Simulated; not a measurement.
# Carriers in ZrO2

How do electrons and holes move in ZrO2? Find the band edges, their curvature and the transport coefficients against doping.

Main program and level: unnamed code; DFT PBEsol, scalar-relativistic, plane waves, PAW; PAW set soft_1.

Most raw output is cut from this account.

## 1. Set-up

The structure is monoclinic, space group P2_1/c (No. 14). Conventional cell: a = 5.149 Å, b = 5.202 Å, c = 5.323 Å, α = 90.00°, β = 99.16°, γ = 90.00°. Nearest to Zr lie 7 O at 2.05 to 2.27 Å. O has 4 Zr at 2.15 to 2.27 Å nearest. O has 3 Zr at 2.05 to 2.16 Å nearest. Farther neighbours and most contacts between anions are not listed.

## 2. A first look on a coarse mesh

A cheap first run: it tells metal from semiconductor and sets the mesh and the occupations of what follows.

Contents of input.yaml:

```yaml
crystal:
  lattice:
    - [5.1487, 0.0, 0.0]
    - [0.0, 5.2023, 0.0]
    - [-0.8477618041, 0.0, 5.2551587544]
  atoms:
    - { symbol: Zr, position: [0.2762, 0.0397, 0.209] }
    - { symbol: Zr, position: [0.7238, 0.5397, 0.291] }
    - { symbol: Zr, position: [0.7238, 0.9603, 0.791] }
    - { symbol: Zr, position: [0.2762, 0.4603, 0.709] }
    - { symbol: O, position: [0.449, 0.7559, 0.4792] }
    - { symbol: O, position: [0.551, 0.2559, 0.0208] }
    - { symbol: O, position: [0.551, 0.2441, 0.5208] }
    - { symbol: O, position: [0.449, 0.7441, 0.9792] }
    - { symbol: O, position: [0.0694, 0.3315, 0.3463] }
    - { symbol: O, position: [0.9306, 0.8315, 0.1537] }
    - { symbol: O, position: [0.9306, 0.6685, 0.6537] }
    - { symbol: O, position: [0.0694, 0.1685, 0.8463] }
kpoints:
  mp_grid: { grid: [4, 4, 4] }
hamiltonian:
  xc: pbesol
  pseudopotentials: { kind: paw, paw: { folder: soft_1 }, xc_functional: pbe }
scf:
  occupations: { method: gaussian, width: 0.1 }
output:
  forces: true
  stress: true
  eigenvalues: true
basis:
  ecutwfc: 600.0
```

Launch:

```console
> dft run input.yaml --threads 4 --pin off --max-ram 10240MiB --backend cpu --events-out ev --progress --plain --runs-dir out
```

It took 6.4 s on 4 threads of Intel Xeon Platinum 8488C (Sapphire Rapids), shared host; peak memory 0.84 GiB.

A gap read on the k-mesh alone can miss the band edges.

Numbers from this step:

```
free energy                         : -21023.2280 eV
pressure                            : -1.796 GPa
energy per atom                     : -1751.9357 eV
volume per atom                     : 11.73 Å³/atom
VBM k                               : 0, 0, 0
CBM k                               : -0.5, 0, 0
gap on the ground-state mesh        : 3.603 eV
direct gap on the ground-state mesh : 3.678 eV
```

Force by atom:

```tsv
atom	x (eV/Å)	y (eV/Å)	z (eV/Å)	size
Zr1	0.004	0.150	0.043	0.156
Zr2	-0.004	0.150	-0.043	0.156
Zr3	-0.004	-0.150	-0.043	0.156
Zr4	0.004	-0.150	0.043	0.156
O5	0.038	0.101	-0.030	0.112
O6	-0.038	0.101	0.030	0.112
O7	-0.038	-0.101	0.030	0.112
O8	0.038	-0.101	-0.030	0.112
O9	-0.038	0.007	-0.019	0.043
O10	0.038	0.007	0.019	0.043
O11	0.038	-0.007	0.019	0.043
O12	-0.038	-0.007	-0.019	0.043
```

The cell starts stretched (-1.8 GPa), and the mesh shows a gap of 3.60 eV.

## 3. Relaxation

Band edges move by tens of meV for each per cent of volume, so cell and ions are relaxed before anything is read from the bands.

Edit input.yaml of step 2 so:

```diff
@@ -24,3 +24,3 @@
 scf:
-  occupations: { method: gaussian, width: 0.1 }
+  occupations: { method: gaussian, width: 0.02 }
 output:
@@ -31 +31,6 @@
   ecutwfc: 600.0
+relax:
+  adjacent_minimum: "off"
+  f_tol: 0.005
+  max_steps: 80
+  cell: { stress_tol: 0.05 }
```

It took 49 s on 4 threads; peak memory 0.88 GiB.

Step by step:

```tsv
step	energy less that of the first step (eV)	largest force component (eV/Å)	pressure (GPa)	volume (Å³)
1	0.0000	0.1504	-1.80	140.76
2	-0.0138	0.0839	0.36	139.34
3	-0.0171	0.0493	0.29	139.47
4	-0.0187	0.0133	0.01	139.67
5	-0.0190	0.0057	-0.02	139.64
6	-0.0191	0.0054	-0.04	139.61
7	-0.0191	0.0033	0.00	139.53
8*	-0.0190	0.0033	0.00	139.53
```

Relaxation steps marked * repeat the geometry before them on a plane-wave basis chosen anew for their cell, so energy and pressure can jump there.

Forces are held to the 4 operations that the run works with; a distortion that breaks them can't arise in this run.

```tsv
cell as run	before	after	change
a (Å)	5.149	5.128	-0.4 %
b (Å)	5.202	5.212	+0.2 %
c (Å)	5.323	5.295	-0.5 %
β (°)	99.16	99.61	+0.4 %
volume (Å³/atom)	11.73	11.63	-0.9 %
```

The atoms that moved most (Å, as changes of fractional coordinates times the final cell):

```tsv
atom	dx	dy	dz	length
O12	0.007	-0.026	-0.026	0.038
O9	0.007	0.026	-0.026	0.038
O10	-0.007	0.026	0.026	0.038
O11	-0.007	-0.026	0.026	0.038
Zr2	-0.004	0.019	-0.002	0.019
Zr4	0.004	-0.019	0.002	0.019
Zr3	-0.004	-0.019	-0.002	0.019
Zr1	0.004	0.019	0.002	0.019
```

Final coordinates:

```cif
data_structure
_symmetry_space_group_name_H-M 'P 1'
_symmetry_Int_Tables_number 1
_cell_length_a 5.1276
_cell_length_b 5.2124
_cell_length_c 5.2948
_cell_angle_alpha 90.000
_cell_angle_beta 99.608
_cell_angle_gamma 90.000
_cell_volume 139.53
loop_
_atom_site_label
_atom_site_type_symbol
_atom_site_fract_x
_atom_site_fract_y
_atom_site_fract_z
_atom_site_occupancy
Zr1 Zr 0.27714 0.04326 0.20946 1
Zr2 Zr 0.72286 0.54326 0.29054 1
Zr3 Zr 0.72286 0.95674 0.79054 1
Zr4 Zr 0.27714 0.45674 0.70946 1
O5 O 0.44870 0.75771 0.47962 1
O6 O 0.55130 0.25771 0.02038 1
O7 O 0.55130 0.24229 0.52038 1
O8 O 0.44870 0.74229 0.97962 1
O9 O 0.07000 0.33653 0.34129 1
O10 O 0.93000 0.83653 0.15871 1
O11 O 0.93000 0.66347 0.65871 1
O12 O 0.07000 0.16347 0.84129 1
```

This step gave:

| Item | Value |
| --- | --- |
| free energy | -21023.2470 eV |
| pressure | 0.001008 GPa |
| energy per atom | -1751.9373 eV |
| volume per atom | 11.63 Å³/atom |
| gap on the ground-state mesh | 3.596 eV |

The relaxation ends with a largest force component of 0.0033 eV/Å and a pressure of 0.00 GPa.

## 4. Tighter thresholds

The runs that follow take small differences, which need a base closer to rest than an ordinary relaxation gives.

Contents of input.yaml:

```yaml
crystal:
  lattice:
    - [5.1275965918, 0.0, -0.0193512597]
    - [0.0, 5.2123606232, 0.0]
    - [-0.864038394, 0.0, 5.2238549782]
  atoms:
    - { symbol: Zr, position: [0.2771443493, 0.0432618598, 0.2094636968] }
    - { symbol: Zr, position: [0.7228556507, 0.5432618598, 0.2905363032] }
    - { symbol: Zr, position: [0.7228556507, 0.9567381402, 0.7905363032] }
    - { symbol: Zr, position: [0.2771443493, 0.4567381402, 0.7094636968] }
    - { symbol: O, position: [0.4486987334, 0.7577101862, 0.4796175922] }
    - { symbol: O, position: [0.5513012666, 0.2577101862, 0.0203824078] }
    - { symbol: O, position: [0.5513012666, 0.2422898138, 0.5203824078] }
    - { symbol: O, position: [0.4486987334, 0.7422898138, 0.9796175922] }
    - { symbol: O, position: [0.0700042218, 0.3365321965, 0.3412850316] }
    - { symbol: O, position: [0.9299957782, 0.8365321965, 0.1587149684] }
    - { symbol: O, position: [0.9299957782, 0.6634678035, 0.6587149684] }
    - { symbol: O, position: [0.0700042218, 0.1634678035, 0.8412850316] }
kpoints:
  mp_grid: { grid: [4, 4, 4] }
hamiltonian:
  xc: pbesol
  pseudopotentials: { kind: paw, paw: { folder: soft_1 }, xc_functional: pbe }
scf:
  occupations: { method: fixed }
output:
  forces: true
  stress: true
  eigenvalues: true
  write_density: true
  write_potential: true
  elf: true
  volumetric_format: npy
basis:
  ecutwfc: 600.0
relax:
  adjacent_minimum: "off"
  f_tol: 0.001
  max_steps: 60
  cell: { stress_tol: 0.01 }
```

Elapsed: 34 s, on 4 threads; peak memory 0.88 GiB.

Little changed from the start: no atom moved by 0.005 Å and no cell edge by 0.1 %.

This step gave:

- pressure: -0.001831 GPa
- gap on the ground-state mesh: 3.595 eV
- direct gap on the ground-state mesh: 3.677 eV

ELF in the ac plane at fractional y = 0.242, with atoms of O within 0.2 Å of it. It is the smooth field of the valence electrons, not physical close to the nuclei.

Values, 14 rows by 14 columns, each cell a mean:
```
0.76 0.79 0.74 0.41 0.14 0.47 0.79 0.74 0.77 0.76 0.43 0.09 0.17 0.56
0.79 0.76 0.78 0.48 0.12 0.24 0.62 0.74 0.66 0.42 0.13 0.07 0.38 0.75
0.79 0.78 0.72 0.36 0.10 0.09 0.18 0.24 0.17 0.09 0.04 0.08 0.44 0.78
0.77 0.73 0.48 0.21 0.13 0.08 0.11 0.23 0.29 0.24 0.11 0.07 0.30 0.66
0.42 0.33 0.17 0.12 0.11 0.15 0.44 0.70 0.74 0.68 0.39 0.09 0.11 0.32
0.09 0.10 0.08 0.07 0.09 0.38 0.76 0.72 0.71 0.80 0.62 0.18 0.04 0.06
0.33 0.43 0.37 0.17 0.14 0.54 0.79 0.50 0.55 0.79 0.63 0.18 0.05 0.15
0.72 0.77 0.70 0.37 0.14 0.48 0.79 0.72 0.75 0.76 0.44 0.09 0.15 0.50
0.80 0.80 0.76 0.41 0.11 0.24 0.60 0.73 0.66 0.45 0.15 0.07 0.34 0.72
0.80 0.79 0.66 0.30 0.12 0.10 0.18 0.25 0.19 0.10 0.04 0.08 0.41 0.75
0.74 0.68 0.40 0.23 0.22 0.13 0.10 0.21 0.28 0.24 0.11 0.06 0.27 0.62
0.37 0.27 0.15 0.18 0.19 0.15 0.40 0.69 0.75 0.68 0.39 0.09 0.09 0.28
0.08 0.09 0.08 0.08 0.10 0.34 0.75 0.74 0.72 0.80 0.62 0.18 0.03 0.05
0.36 0.46 0.38 0.17 0.13 0.53 0.78 0.49 0.54 0.79 0.63 0.18 0.05 0.16
```
Columns run along a (5.1 Å), rows up along c (5.3 Å). Atoms in or near the plane, at fractional coordinates: O at (0.55, 0.02), O at (0.55, 0.52).

Electrostatic potential energy in the ac plane at fractional y = 0.242, with atoms of O within 0.2 Å of it. With pseudopotentials it is smooth inside the atoms' cores, unlike the true potential.

Values in eV, 14 rows by 14 columns, each cell a mean:
```
  8   0   7  12  13  12  -6 -22 -19   4  14  15  15  15
-14 -21  -7  10  11  11  10   6   9  13  13  14  15  10
-16 -19  -4   7   7   8  11  13  13  13  12  13  14   8
  4   2   7   5   3   6  10  13  13  13  13  14  15  13
 14  12   9   5   4   8  10   5   2  10  14  15  16  16
 16  14  11   9   9  10   0 -21 -23  -6  13  16  16  16
 16  14  13  12  12  11 -13 -26 -26 -11  13  16  16  16
 10   4   9  12  12  11  -7 -22 -18   3  14  15  16  16
 -7 -14  -2   9  10  10   9   4   8  13  14  15  15  12
 -9 -14  -1   5   4   6  10  13  14  14  13  14  15  11
  7   5   6   1  -1   4   9  13  13  14  14  15  15  14
 14  12   7   1   1   6  10   6   4  11  14  15  16  16
 15  13   9   7   7   9   0 -21 -23  -6  13  16  16  16
 15  14  12  11  11  11 -14 -26 -26 -11  13  16  16  16
```
Columns run along a (5.1 Å; values clipped at the 3rd and 97th percentile), rows up along c (5.3 Å). Atoms in or near the plane, at fractional coordinates: O at (0.55, 0.02), O at (0.55, 0.52).

Valence density in the ac plane at fractional y = 0.242, with atoms of O within 0.2 Å of it. It is the smooth field of the valence electrons, not physical close to the nuclei.

Values in e/Å³, 14 rows by 14 columns, each cell a mean:
```
0.9 1.3 0.9 0.4 0.2 0.5 1.7 3.9 3.2 1.1 0.3 0.1 0.1 0.3
2.5 3.4 1.9 0.6 0.3 0.3 0.6 1.0 0.7 0.3 0.1 0.1 0.2 0.7
2.7 3.2 1.6 0.6 0.3 0.2 0.2 0.3 0.2 0.1 0.1 0.1 0.3 0.9
1.1 1.2 0.7 0.4 0.3 0.2 0.2 0.3 0.3 0.2 0.1 0.1 0.2 0.5
0.3 0.3 0.3 0.3 0.2 0.3 0.5 1.0 1.2 0.7 0.3 0.1 0.1 0.2
0.1 0.2 0.2 0.2 0.2 0.4 1.3 3.9 4.3 1.8 0.5 0.1 0.1 0.1
0.2 0.3 0.3 0.2 0.2 0.6 2.3 6.7 6.4 2.3 0.5 0.1 0.1 0.1
0.7 1.1 0.8 0.4 0.2 0.5 1.7 4.1 3.3 1.1 0.3 0.1 0.1 0.3
1.8 2.5 1.4 0.5 0.3 0.3 0.7 1.0 0.8 0.3 0.1 0.1 0.2 0.6
2.0 2.4 1.3 0.6 0.3 0.3 0.3 0.3 0.2 0.1 0.1 0.1 0.2 0.7
0.9 1.0 0.7 0.5 0.4 0.3 0.2 0.3 0.3 0.2 0.1 0.1 0.2 0.4
0.3 0.3 0.3 0.4 0.4 0.3 0.5 0.9 1.1 0.6 0.2 0.1 0.1 0.2
0.1 0.2 0.2 0.2 0.2 0.4 1.3 3.7 4.1 1.8 0.4 0.1 0.1 0.1
0.2 0.3 0.3 0.2 0.2 0.6 2.3 6.7 6.4 2.3 0.5 0.1 0.1 0.1
```
Columns run along a (5.1 Å), rows up along c (5.3 Å). Atoms in or near the plane, at fractional coordinates: O at (0.55, 0.02), O at (0.55, 0.52).

## 5. Band mesh and path

Transport needs the bands over the whole zone. They are solved at fixed density on 6×6×6 points, with empty bands.

Contents of input.yaml:

```yaml
crystal:
  lattice:
    - [5.1278971826, 0.0, -0.0193436611]
    - [0.0, 5.2113738804, 0.0]
    - [-0.8640783965, 0.0, 5.2246255406]
  atoms:
    - { symbol: Zr, position: [0.2771583232, 0.043259812, 0.2094666969] }
    - { symbol: Zr, position: [0.7228416768, 0.543259812, 0.2905333031] }
    - { symbol: Zr, position: [0.7228416768, 0.956740188, 0.7905333031] }
    - { symbol: Zr, position: [0.2771583232, 0.456740188, 0.7094666969] }
    - { symbol: O, position: [0.4486542541, 0.7577197759, 0.4795418016] }
    - { symbol: O, position: [0.5513457459, 0.2577197759, 0.0204581984] }
    - { symbol: O, position: [0.5513457459, 0.2422802241, 0.5204581984] }
    - { symbol: O, position: [0.4486542541, 0.7422802241, 0.9795418016] }
    - { symbol: O, position: [0.070011593, 0.3365157866, 0.3413063571] }
    - { symbol: O, position: [0.929988407, 0.8365157866, 0.1586936429] }
    - { symbol: O, position: [0.929988407, 0.6634842134, 0.6586936429] }
    - { symbol: O, position: [0.070011593, 0.1634842134, 0.8413063571] }
kpoints:
  mp_grid: { grid: [4, 4, 4] }
  band_path:
    path:
      - [0.0, 0.0, 0.0]
      - [0.0, 0.5, 0.0]
      - [0.0, 0.5, 0.5]
      - [0.0, 0.0, 0.5]
      - [0.0, 0.0, 0.0]
      - [-0.5, 0.0, 0.5]
      - [-0.5, 0.5, 0.5]
      - [0.0, 0.5, 0.0]
      - [-0.5, 0.5, 0.0]
      - [-0.5, 0.0, 0.0]
      - [0.0, 0.0, 0.0]
    npoints: 8
hamiltonian:
  xc: pbesol
  pseudopotentials: { kind: paw, paw: { folder: soft_1 }, xc_functional: pbe }
scf:
  occupations: { method: gaussian, width: 0.01 }
  n_extra_bands: 18
output:
  eigenvalues: true
  boltztrap: { nscf_kmesh: [6, 6, 6] }
basis:
  ecutwfc: 600.0
checkpoint:
  read: start.run
  write: ck
  compress: false
  write_wavefunctions: false
  write_every: 100000
```

The job ended after 17 s (4 threads; peak memory 1 GiB; 65 s of CPU time).

Numbers from this step:

- free energy: -21023.2471 eV

Electronic bands along the path, in eV, zero at the Fermi level of the run; v1 is the highest filled band, c1 the lowest empty one:

```tsv
point	v4	v3	v2	v1	c1	c2	c3	c4
Γ	-2.45	-2.29	-1.97	-1.80	2.19	2.60	2.89	3.16
halfway	-2.67	-2.54	-2.05	-2.02	2.61	2.73	2.91	3.00
Z	-2.64	-2.64	-2.21	-2.21	2.70	2.70	3.13	3.13
halfway	-2.60	-2.60	-2.30	-2.30	2.64	2.64	2.92	2.92
D	-2.69	-2.69	-2.42	-2.42	2.55	2.55	2.73	2.73
halfway	-2.54	-2.54	-2.38	-2.38	2.46	2.46	2.86	2.86
B	-2.56	-2.56	-2.25	-2.25	2.44	2.44	2.75	2.75
halfway	-2.44	-2.36	-2.14	-2.02	2.28	2.62	2.63	3.03
Γ	-2.45	-2.29	-1.97	-1.80	2.19	2.60	2.89	3.16
halfway	-2.72	-2.43	-2.30	-1.94	2.33	2.39	2.75	3.09
A	-2.71	-2.71	-2.25	-2.25	2.03	2.03	3.11	3.11
halfway	-2.54	-2.54	-2.42	-2.42	2.11	2.11	3.02	3.02
E	-2.83	-2.83	-2.46	-2.46	2.29	2.29	2.85	2.85
halfway	-2.80	-2.80	-2.37	-2.37	2.45	2.45	3.03	3.03
Z	-2.64	-2.64	-2.21	-2.21	2.70	2.70	3.13	3.13
halfway	-2.65	-2.65	-2.39	-2.39	2.53	2.53	2.98	2.98
C2	-2.73	-2.73	-2.38	-2.38	2.49	2.49	2.84	2.84
halfway	-2.63	-2.44	-2.43	-2.17	2.11	2.41	2.94	3.11
Y2	-2.50	-2.38	-2.18	-1.88	1.80	2.76	2.87	2.99
halfway	-2.49	-2.37	-2.28	-1.84	2.15	2.46	2.79	3.00
Γ	-2.45	-2.29	-1.97	-1.80	2.19	2.60	2.89	3.16
```

On this path the gap is indirect, 3.60 eV, with the valence top at Γ and the conduction bottom at Y2. The least direct gap is 3.68 eV.

## 6. Locating the extrema

An extremum need not lie on a mesh point. Small steps around each candidate give slope and curvature, and a Newton step moves towards the true extremum.

input.yaml, the sections that differ from step 5:

```yaml
kpoints:
  mp_grid: { grid: [4, 4, 4] }
output:
  eigenvalues: true
  eigenstates:
    kpoints:
      - [-0.5, 0.0, 0.166666667]
      - [-0.418157853, 0.0, 0.152875822]
      - [-0.5, 0.08317445, 0.166666667]
      - [-0.500308728, 0.0, 0.250052615]
      - [-0.442128863, 0.058813217, 0.156915067]
      - [-0.442128863, -0.058813217, 0.156915067]
      - [-0.442347167, 0.0, 0.215877837]
      - [-0.441910559, 0.0, 0.097952297]
      - [-0.500218304, 0.058813217, 0.225629436]
      - [-0.499781696, 0.058813217, 0.107703897]
      - [-0.581842147, 0.0, 0.180457511]
      - [-0.5, -0.08317445, 0.166666667]
      - [-0.499691272, 0.0, 0.083280718]
      - [-0.557871137, -0.058813217, 0.176418266]
      - [-0.557871137, 0.058813217, 0.176418266]
      - [-0.557652833, 0.0, 0.117455496]
      - [-0.558089441, 0.0, 0.235381036]
      - [-0.499781696, -0.058813217, 0.107703897]
      - [-0.500218304, -0.058813217, 0.225629436]
# crystal, hamiltonian, scf, basis, checkpoint: as in step 5
```

Run time: 5.7 s. Hardware: 4 threads; peak memory 0.85 GiB; 21 s of CPU time.

## 7. Locating the extrema

input.yaml, the sections that differ from step 6:

```yaml
output:
  eigenvalues: true
  eigenstates:
    kpoints:
      - [-0.540652213, 0.0, 0.155857674]
      - [-0.513371497, 0.0, 0.151260726]
      - [-0.540652213, 0.027724817, 0.155857674]
      - [-0.540755122, 0.0, 0.183652991]
      - [-0.521361833, 0.019604406, 0.152607141]
      - [-0.521361833, -0.019604406, 0.152607141]
      - [-0.521434601, 0.0, 0.172261398]
      - [-0.521289066, 0.0, 0.132952885]
      - [-0.54072498, 0.019604406, 0.175511931]
      - [-0.540579445, 0.019604406, 0.136203418]
      - [-0.567932928, 0.0, 0.160454623]
      - [-0.540652213, -0.027724817, 0.155857674]
      - [-0.540549303, 0.0, 0.128062358]
      - [-0.559942592, -0.019604406, 0.159108208]
      - [-0.559942592, 0.019604406, 0.159108208]
      - [-0.559869824, 0.0, 0.139453951]
      - [-0.560015359, 0.0, 0.178762464]
      - [-0.540579445, -0.019604406, 0.136203418]
      - [-0.54072498, -0.019604406, 0.175511931]
# crystal, kpoints, hamiltonian, scf, basis, checkpoint: as in step 6
```

Elapsed: 5.7 s, on 4 threads; peak memory 0.85 GiB; 21 s of CPU time.

## 8. Effective masses

Central differences along 13 directions give the curvature at each extremum. Two step lengths are used, which the caption names.

input.yaml, the sections that differ from step 7:

```yaml
output:
  eigenvalues: true
  eigenstates:
    kpoints:
      - [-0.5, 0.0, 0.0]
      - [-0.493470959, 0.0, -0.001100179]
      - [-0.5, 0.006635327, 0.0]
      - [-0.500024629, 0.0, 0.0066522]
      - [-0.49538327, 0.004691885, -0.000777944]
      - [-0.49538327, -0.004691885, -0.000777944]
      - [-0.495400686, 0.0, 0.003925872]
      - [-0.495365855, 0.0, -0.005481759]
      [... 204 more points cut here ...]
# crystal, kpoints, hamiltonian, scf, basis, checkpoint: as in step 7
```

The job ended after 28 s (4 threads; peak memory 1.7 GiB; 1.8 min of CPU time).

This step gave:

```yaml
gap: 3.595 eV
least_direct_gap_at_the_extrema: 3.649 eV
```

Principal masses from central differences at 0.008 and 0.03 1/Å; none where several bands meet, where no mass tensor could be fitted or where the gap at the point is too small for a parabola. Band extrema:

```tsv
band	point	k1	k2	k3	valleys in the zone	degeneracy	E - E_VBM (eV)	direct gap there (eV)	m1 (m_e)	m2 (m_e)	m3 (m_e)	DOS mass of one valley (m_e)	conductivity mass (m_e)	non-parabolicity (1/eV)
conduction	Y	-0.5	0	0	1	1	3.595	3.677	0.966	0.993	12	2.26	1.41	-
conduction	Γ	0	0	0	1	1	3.993	3.993	0.696	1.2	2.99	1.35	1.15	-
valence	Γ	0	0	0	1	1	0	3.993	1.89	2.09	16.1	3.99	2.8	-
valence	(0.45,0,0.16)	0.4498	0	0.1574	2	1	-0.0393	3.649	1	1.36	14.1	2.68	1.66	-
```

Cartesian directions of the cell. Directional masses, by row:

```tsv
band	point	branch from the edge	offset from the edge (eV)	m along 100 (m_e)	m along 010 (m_e)	m along 001 (m_e)	m along 110 (m_e)	m along 101 (m_e)	m along 011 (m_e)	m along 111 (m_e)
conduction	Y	1	0	1.14	0.965	4.6	1.05	1.15	1.6	1.08
conduction	Γ	1	0	1.21	0.695	2.91	0.883	1.54	1.13	1.1
valence	Γ	1	0	14.2	2.08	1.9	3.63	2.83	2.01	2.54
valence	(0.45,0,0.16)	1	0	10.2	1	1.42	1.83	3.69	1.17	1.95
```

The refined gap is 3.595 eV, within a few meV of the value on the ground-state mesh.

[end of part 1 of 2]

[Launcher and loader lines and one remark on files are left out of these logs.]

[Logs are printed without paths, hosts, clocks, repeated set-up lines and the standing remarks that a program may print on its own settings, such as how far it seeks lower states.]

[Hosts, paths, dates, database ids (printed as entryN), source tags and the programs' standing remarks are cut or masked in the printed files.]
